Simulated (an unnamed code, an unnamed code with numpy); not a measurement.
# TiO2: Seebeck coefficient, 900 K against p-type doping, fitted and tested on a withheld row

System: TiO2, 3 Ti and 6 O in the cell, space group P3_121. Cell as run: a = 5.704, b = 5.704, c = 6.263 Å, angles 90.0, 90.0, 120.0°, 9 atoms. From the study “TiO2: band edges, effective masses and transport”.

Method: DFT PBEsol, scalar-relativistic, plane waves, PAW; PAW set soft_1 (unnamed code). Settings shared by all rows: cutoff 600 eV. Semilocal functionals usually give gaps that are too small, and light masses that are too light along with them.

Boltzmann transport in rigid bands with a constant relaxation time, without phonon drag. Mean of the diagonal.

Results; the value marked ? is withheld:

```
p-type doping (cm⁻³)  Seebeck coefficient, 900 K (μV/K)
            1.000e17                             1057.7
            1.000e18                              859.3
            3.000e18                              764.7
            1.000e19                                  ?
            3.000e19                              566.2
            1.000e20                              462.4
            3.000e20                              367.7
            1.000e21                              263.5
```

**Question.** Choose a law, fit it, and give the withheld Seebeck coefficient, 900 K (p-type doping = 1.000e19 cm⁻³).

**Law.** For a non-degenerate semiconductor the Seebeck coefficient moves by (k/e) ln 10 = 198 μV/K for each decade of carriers, a straight line in log10 n. Only rows with |S| over 200 μV/K (a picked bound, near the onset of degeneracy) and past any maximum of |S| are used. In symbols, S = c0 + c1 log10 n, with Seebeck coefficient, 900 K in μV/K.

**Fit.** Least squares on 7 rows: the means are 19.2044 for log10 n and 620.214 for the value; the sums about the means are Sxx = 12.39 and Sxy = -2459.59. So c1 = Sxy/Sxx = -198.514 and c0 = 620.214 − c1 × 19.2044 = 4432.56.

```
p-type doping (cm⁻³)  log10 n  computed      fit  computed − fit
            1.000e17       17    1057.7  1057.82           -0.12
            1.000e18       18     859.3   859.31           -0.01
            3.000e18   18.477     764.7   764.62            0.08
            3.000e19   19.477     566.2   566.10            0.10
            1.000e20       20     462.4   462.28            0.12
            3.000e20   20.477     367.7   367.59            0.11
            1.000e21       21     263.5   263.77           -0.27
```

The slope is -199 μV/K a decade, 100 % of the non-degenerate 198.

**Prediction.** At p-type doping = 1.000e19 cm⁻³, log10 n = 19, so the law predicts 660.79 μV/K. The computed value is 660.9 μV/K, 0.11 above the prediction (under 0.1 % of it). The row lies between fitted rows, so this is an interpolation. The miss is smaller than the rms residual of the fit, 0.14.

Measured cost of this study's runs, whether or not they are used above (unnamed code, PBEsol, TiO2, 9 atoms, k-mesh 6×6×4, cutoff 600 eV), all on 8 threads of Arm Neoverse V1, shared host:

| run | dense mesh | runs | wall time |
| --- | --- | --- | --- |
| SCF | – | 1 | 3.8 s |
| cell relaxation | – | 3 | 14 to 49 s each |
| SCF, dense-mesh levels and bands, from a saved state | 12×12×8 | 1 | 33 s |
| SCF and states at listed k-points, from a saved state | – | 1 | 55 s |

Each time is that of one step. Some steps read the files of earlier runs, which need not all be listed here.

[Launcher and loader lines and one remark on files are left out of these logs.]

[Logs are printed without paths, hosts, clocks, repeated set-up lines and the standing remarks that a program may print on its own settings, such as how far it seeks lower states.]

[Hosts, paths, dates, database ids (printed as entryN), source tags and the programs' standing remarks are cut or masked in the printed files.]
